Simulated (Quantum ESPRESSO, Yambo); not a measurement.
# A GW chain in Yambo: CaS (Oldhamite), part 2 of 3

Aim: the G0W0 gap of CaS (Oldhamite) on PBE, step by step.

Quantum ESPRESSO 7.5 and Yambo 5.3.0; PBE and many-body steps on it, plane waves. Known limits of the many-body steps: not at the basis limit.

So far. Step 2 (Ground state): The gap is indirect, with the least direct gap 0.81 eV higher. Step 3 (Bands along the symmetry lines): The gap is 2.353 eV, as in the run before at this level.

The database entry behind the starting cell differs from later determinations by our own check (0.1 to 0.3 % short, probably kX units), so it need not match the best structure at ambient conditions.

**4. Empty states on the mesh, 6×6×6 mesh, 199 bands**

Level of this step: DFT, PBE, plane waves, norm-conserving pseudopotentials (Quantum ESPRESSO).

The sums over transitions need many empty states on a uniform mesh; this step solves for them.

Contents of pw.in:

```
&control
  calculation = 'nscf'
  prefix = 'x'
  outdir = 'o'
  pseudo_dir = 'pseudo'
/
&system
  ibrav = 0
  nat = 2
  ntyp = 2
  ecutwfc = 56.0
  nbnd = 199
  force_symmorphic = .true.
/
&electrons
  conv_thr = 1e-9
  electron_maxstep = 80
  diago_full_acc = .true.
  diago_thr_init = 5e-6
/
ATOMIC_SPECIES
  Ca 40.078 Ca.upf
  S 32.06 S.upf
CELL_PARAMETERS angstrom
  -0.0000000000 2.8430000000 2.8430000000
  2.8430000000 0.0000000000 2.8430000000
  2.8430000000 2.8430000000 0.0000000000
ATOMIC_POSITIONS crystal
  Ca 0.0000000000 0.0000000000 0.0000000000
  S 0.5000000000 0.5000000000 0.5000000000
K_POINTS automatic
  6 6 6 0 0 0
```

Started as:

```bash
OMP_NUM_THREADS=1 mpirun -n 4 pw.x -nk 4 -in pw.in > pw.out
```

What it wrote:

```text
[banner, memory and clock lines left out]
Program PWSCF v.7.5 starts

     Atomic positions and unit cell read from directory:
     o/x.save/

     Message from routine setup:
     using ibrav=0 with symmetry is DISCOURAGED, use correct ibrav instead

     G-vector sticks info

     bravais-lattice index     =            0
     lattice parameter (alat)  =       7.5979  a.u.
     unit-cell volume          =     310.1396 (a.u.)^3
     number of atoms/cell      =            2
     number of atomic types    =            2
     number of electrons       =        16.00
     number of Kohn-Sham states=          199
     kinetic-energy cutoff     =      56.0000  Ry
     charge density cutoff     =     224.0000  Ry
     Exchange-correlation= PBE
                           (   1   4   3   4   0   0   0)

     celldm(1)=   7.597850  celldm(2)=   0.000000  celldm(3)=   0.000000
     celldm(4)=   0.000000  celldm(5)=   0.000000  celldm(6)=   0.000000

     crystal axes: (cart. coord. in units of alat)
               a(1) = (  -0.000000   0.707107   0.707107 )
               a(2) = (   0.707107   0.000000   0.707107 )
               a(3) = (   0.707107   0.707107   0.000000 )

     reciprocal axes: (cart. coord. in units 2 pi/alat)
               b(1) = ( -0.707107  0.707107  0.707107 )
               b(2) = (  0.707107 -0.707107  0.707107 )
               b(3) = (  0.707107  0.707107 -0.707107 )
     Pseudo is Norm-conserving + core correction, Zval = 10.0
     Generated using ONCVPSP code by D. R. Hamann
     Using radial grid of 1766 points,  6 beta functions with:
     Pseudo is Norm-conserving + core correction, Zval =  6.0
     Generated using ONCVPSP code by D. R. Hamann
     Using radial grid of 1146 points,  6 beta functions with:
     Ca               10.00    40.07800     Ca( 1.00)
     S                 6.00    32.06000     S ( 1.00)

     48 Sym. Ops., with inversion, found

   Cartesian axes

     site n.     atom                  positions (alat units)
         1        Ca     tau(   1) = (   0.0000000   0.0000000   0.0000000  )
         2        S      tau(   2) = (   0.7071068   0.7071068   0.7071068  )

     number of k points=    16
                       cart. coord. in units 2pi/alat
        k(    1) = (   0.0000000   0.0000000   0.0000000), wk =   0.0092593
        k(    2) = (   0.1178511   0.1178511  -0.1178511), wk =   0.0740741
        k(    3) = (   0.2357023   0.2357023  -0.2357023), wk =   0.0740741
[...]
[... 4 further rows ...]
        k(   15) = (  -0.1178511  -0.3535534   0.5892557), wk =   0.2222222
        k(   16) = (  -0.7071068   0.2357023   0.0000000), wk =   0.1111111

     Dense  grid:    17477 G-vectors     FFT dimensions: (  40,  40,  40)

     The potential is recalculated from file :
     o/x.save/charge-density

     Starting wfcs are    9 randomized atomic wfcs +  190 random wfcs

     Band Structure Calculation

     End of band structure calculation

          k = 0.0000 0.0000 0.0000 (  2133 PWs)   bands (ev):

   -33.1249 -14.0989 -14.0989 -14.0989  -5.2457   6.0894   6.0894   6.0894
    10.2521  10.2521  10.2521  10.2720  10.8440  10.8440  16.9591  19.1356
    19.1356  19.1356  22.0462  22.0462  22.8303  22.8303  22.8303  30.1795
[...]
[... 13 further rows ...]
[...]
148.0796 148.0796 150.2172 150.2172 150.2173 151.0863 151.0863

          k = 0.1179 0.1179-0.1179 (  2181 PWs)   bands (ev):

[...]
[... 13 further rows ...]
[...]
146.1794 146.1794 146.5714 146.6937 148.7414 148.7414 149.4099

          k = 0.2357 0.2357-0.2357 (  2181 PWs)   bands (ev):

[...]
70.1346  70.1346  70.5279  71.8188  71.8188  72.6968  74.1478  74.4450
     [... 13 further rows ...]
   138.1600 138.1600 138.4043 138.9754 140.4858 140.4858 140.5435 141.0228
   141.8771 141.8771 142.7779 142.7779 143.3869 145.1801 146.0883

          k =-0.3536-0.3536 0.3536 (  2186 PWs)   bands (ev):

     [... further k-points ...]

     highest occupied, lowest unoccupied level (ev):     6.0894    8.4427

     XML data file, pseudopotentials, collected wavefunctions
```

The job ended after 13 s (4 MPI ranks of AMD EPYC 7R43, shared host; peak memory 0.39 GiB).

This step gave:

| Item | Value |
| --- | --- |
| gap | 2.353 eV |
| k of the valence top | 0, 0, 0 |
| k of the conduction bottom | 0, -0.5, -0.5 |
| least direct gap | 3.162 eV |
| k points computed | 16 |
| lowest point of the top converged band, above the valence top | 136.4344 eV |

On this mesh the gap is 2.353 eV.

**5. Conversion and set-up**

This step: Yambo 5.3.0; conversion and set-up on PBE, plane waves, norm-conserving pseudopotentials.

The states are converted to the many-body program's format and the q mesh is built.

Started as:

```bash
(cd o/x.save; p2y > p2y.log; mv SAVE ../..); yambo > setup.log
```

What it wrote:

```text
 Yambo, version 5.3.0

 [02] CORE Variables Setup
 =========================

  [02.01] Unit cells
  ==================

  Cell kind             :  FCC
  Atoms in the cell     :  Ca  S
  number of Ca atoms    :  1
  number of S  atoms    :  1

  List of atomic masses
  Mass of Ca    :  40.07800
  Mass of S     :  32.06000

  List of atomic coordinates    : [cc]
  Ca1       :  0.000000  0.000000  0.000000  order 1
  S1       :  5.372491  5.372491  5.372491  order 2

  Alat factors          :  5.372491  5.372491  5.372491 [a.u.]
  Direct lattice volume :  310.1396 [a.u.]
  Direct lattice vectors:  A[ 1 ]  A[ 2 ]  A[ 3 ]
   A[ 1 ]: -0.000000  1.000000  1.000000  [iru]
  -0.000000  5.372491  5.372491  [cc]
   A[ 2 ]:  1.000000  0.000000  1.000000  [iru]
   5.372491  0.000000  5.372491  [cc]
   A[ 3 ]:  1.000000  1.000000  0.000000  [iru]
   5.372491  5.372491  0.000000  [cc]

  Recip. lattice volume :  0.799802 [a.u.]
  Recip. lattice vectors:  B[ 1 ]  B[ 2 ]  B[ 3 ]
   B[ 1 ]: -0.500000  0.500000  0.500000  [iku]
  -0.584755  0.584755  0.584755  [cc]
   B[ 2 ]:  0.500000 -0.500000  0.500000  [iku]
   0.584755 -0.584755  0.584755  [cc]
   B[ 3 ]:  0.500000  0.500000 -0.500000  [iku]
   0.584755  0.584755 -0.584755  [cc]

  [02.02] Symmetries
  ==================

  Inversion symmetry    : yes
  Spatial inversion     : yes
  Inversion index       :  25
  K-space Time-reversal : no
  Magnetic symmetries   : no
  Group table correct   : yes
  Symmetries units      :  [cc]

   [S  1]:   1.0000      0.34961E-16  0.34961E-16  0.34961E-16   1.0000     -0.34961E-16 -0.34961E-16 -0.34961E-16   1.0000
   [S  2]:  -1.0000     -0.34961E-16  0.34961E-16 -0.34961E-16  -1.0000     -0.34961E-16  0.34961E-16  0.34961E-16   1.0000
   [S  3]:  -1.0000      0.34961E-16 -0.34961E-16 -0.34961E-16   1.0000      0.34961E-16  0.34961E-16 -0.34961E-16  -1.0000
[...]
[... 36 further rows ...]
   [S 47]:  0.34961E-16   1.0000     -0.34961E-16 -0.34961E-16  0.34961E-16  -1.0000       1.0000     -0.34961E-16  0.34961E-16
   [S 48]:  0.34961E-16  -1.0000      0.34961E-16 -0.34961E-16 -0.34961E-16   1.0000       1.0000      0.34961E-16 -0.34961E-16

  [02.03] Reciprocal space
  ========================

  nG shells         :  220
  nG charge         :  17477
  nG WFs            :  2857
  nC WFs            :  2210
  G-vecs. in first 22 shells:  [ Number ]
     1    9   15   27   51   59   65   89  113
    137   169   181   229   259   283   307   331   339
    387   411   459   531
  ...
  Shell energy in first 22 shells:  [ mHa ]
    0.00000      512.908      683.877      1367.75      1880.66      2051.63      2735.51      3248.42      3419.39
    4103.26      4616.17      5471.02      5983.93      6154.90      6838.77      7351.68      7522.65      8206.53
    8719.44      8890.41      9574.28      10087.2
  ...

  [02.04] K-grid lattice
  ======================

[...]
WF components:  2188

  [02.05] Energies & Occupations
  ==============================

  [X] === General ===
  [X] Electronic Temperature                        :  0.000000  0.000000 [eV K]
  [X] Bosonic    Temperature                        :  0.000000  0.000000 [eV K]
  [X] Finite Temperature mode                       : no
  [X] El. density                                   :  0.34814E+24 [cm-3]
  [X] Fermi Level                                   :  6.089354 [eV]

  [X] === Gaps and Widths ===
  [X] Conduction Band Min                           :  2.353334 [eV]
  [X] Valence Band Max                              :  0.000000 [eV]
  [X] Filled Bands                                  :   8
  [X] Empty Bands                                   :    9  199
  [X] Direct Gap                                    :  3.162367 [eV]
  [X] Direct Gap localized at k                     :  13
  [X] Indirect Gap                                  :  2.353334 [eV]
  [X] Indirect Gap between kpts                     :   1  13
  [X] Last valence band width                       :  1.385101 [eV]
  [X] 1st conduction band width                     :  2.871780 [eV]

  E @ K [ 1]:  [eV]
   -39.214      -20.188      -20.188      -20.188      -11.335     -0.27454E-10 -0.13671E-10   0.0000
    4.16274   4.16274   4.16274   4.18265   4.75465   4.75465  10.86970  13.04629
  occ @ K [ 1]
   2.000000  2.000000  2.000000  2.000000  2.000000  2.000000  2.000000  2.000000
[...]
E @ K [ 2]:  [eV]
[...]
occ @ K [ 2]
[...]
E @ K [ 3]:  [eV]
[...]
occ @ K [ 3]
[...]
E @ K [ 8]:  [eV]
[...]
occ @ K [ 8]
[...]
E @ K [ 9]:  [eV]
[...]
occ @ K [ 9]
[...]
E @ K [10]:  [eV]
[...]
occ @ K [10]
[...]
E @ K [11]:  [eV]
[...]
occ @ K [11]
[...]
E @ K [12]:  [eV]
[...]
occ @ K [12]
[...]
E @ K [13]:  [eV]
[...]
occ @ K [13]
[...]
E @ K [14]:  [eV]
[...]
occ @ K [14]
[...]
E @ K [15]:  [eV]
[...]
occ @ K [15]
[...]
E @ K [16]:  [eV]
[...]
occ @ K [16]
   2.000000  2.000000  2.000000  2.000000  2.000000  2.000000  2.000000  2.000000
   0.000000  0.000000  0.000000  0.000000  0.000000  0.000000  0.000000  0.000000

 [03] Transferred momenta grid and indexing
 ==========================================

 IBZ Q-points                                      :  16
 BZ  Q-points                                      :  216

 K/Q-points units:
 rlu = crystal or reduced units; cc = cartesian coordinates; iku = interal k-units

 Q [ 1]         [rlu]:  0.000000  0.000000  0.000000
 Q [ 2]         [rlu]:  0.20251E-16  0.63732E-17  0.16667
 Q [ 3]         [rlu]:  0.40502E-16  0.12746E-16  0.33333
[...]
Q [ 8]         [rlu]:  0.86360E-17  0.16667     -0.33333
 Q [ 9]         [rlu]: -0.12746E-16  0.16667     -0.16667
 Q [10]         [rlu]:  0.58756E-16  0.33333      0.33333
     [... 4 further rows ...]
 Q [15]         [rlu]:  0.166667  0.333333 -0.333333
 Q [16]         [rlu]:  0.166667 -0.500000 -0.333333

  [03.01] X indexes
  =================

   [03.01.01] Sigma indexes
   ========================

 [06] Game Over & Game summary
```

[end of part 2 of 3]

[Paths, hosts, dates, memory and timing lines, banners, echoed tables and standing remarks are left out of the program output.]

[Logs are printed without paths, hosts, clocks, repeated set-up lines and the standing remarks that a program may print on its own settings, such as how far it seeks lower states.]

[Runs of the session that timed out or met a known fault of the program may be left out.]

[Hosts, paths, dates, database ids (printed as entryN), source tags and the programs' standing remarks are cut or masked in the printed files.]
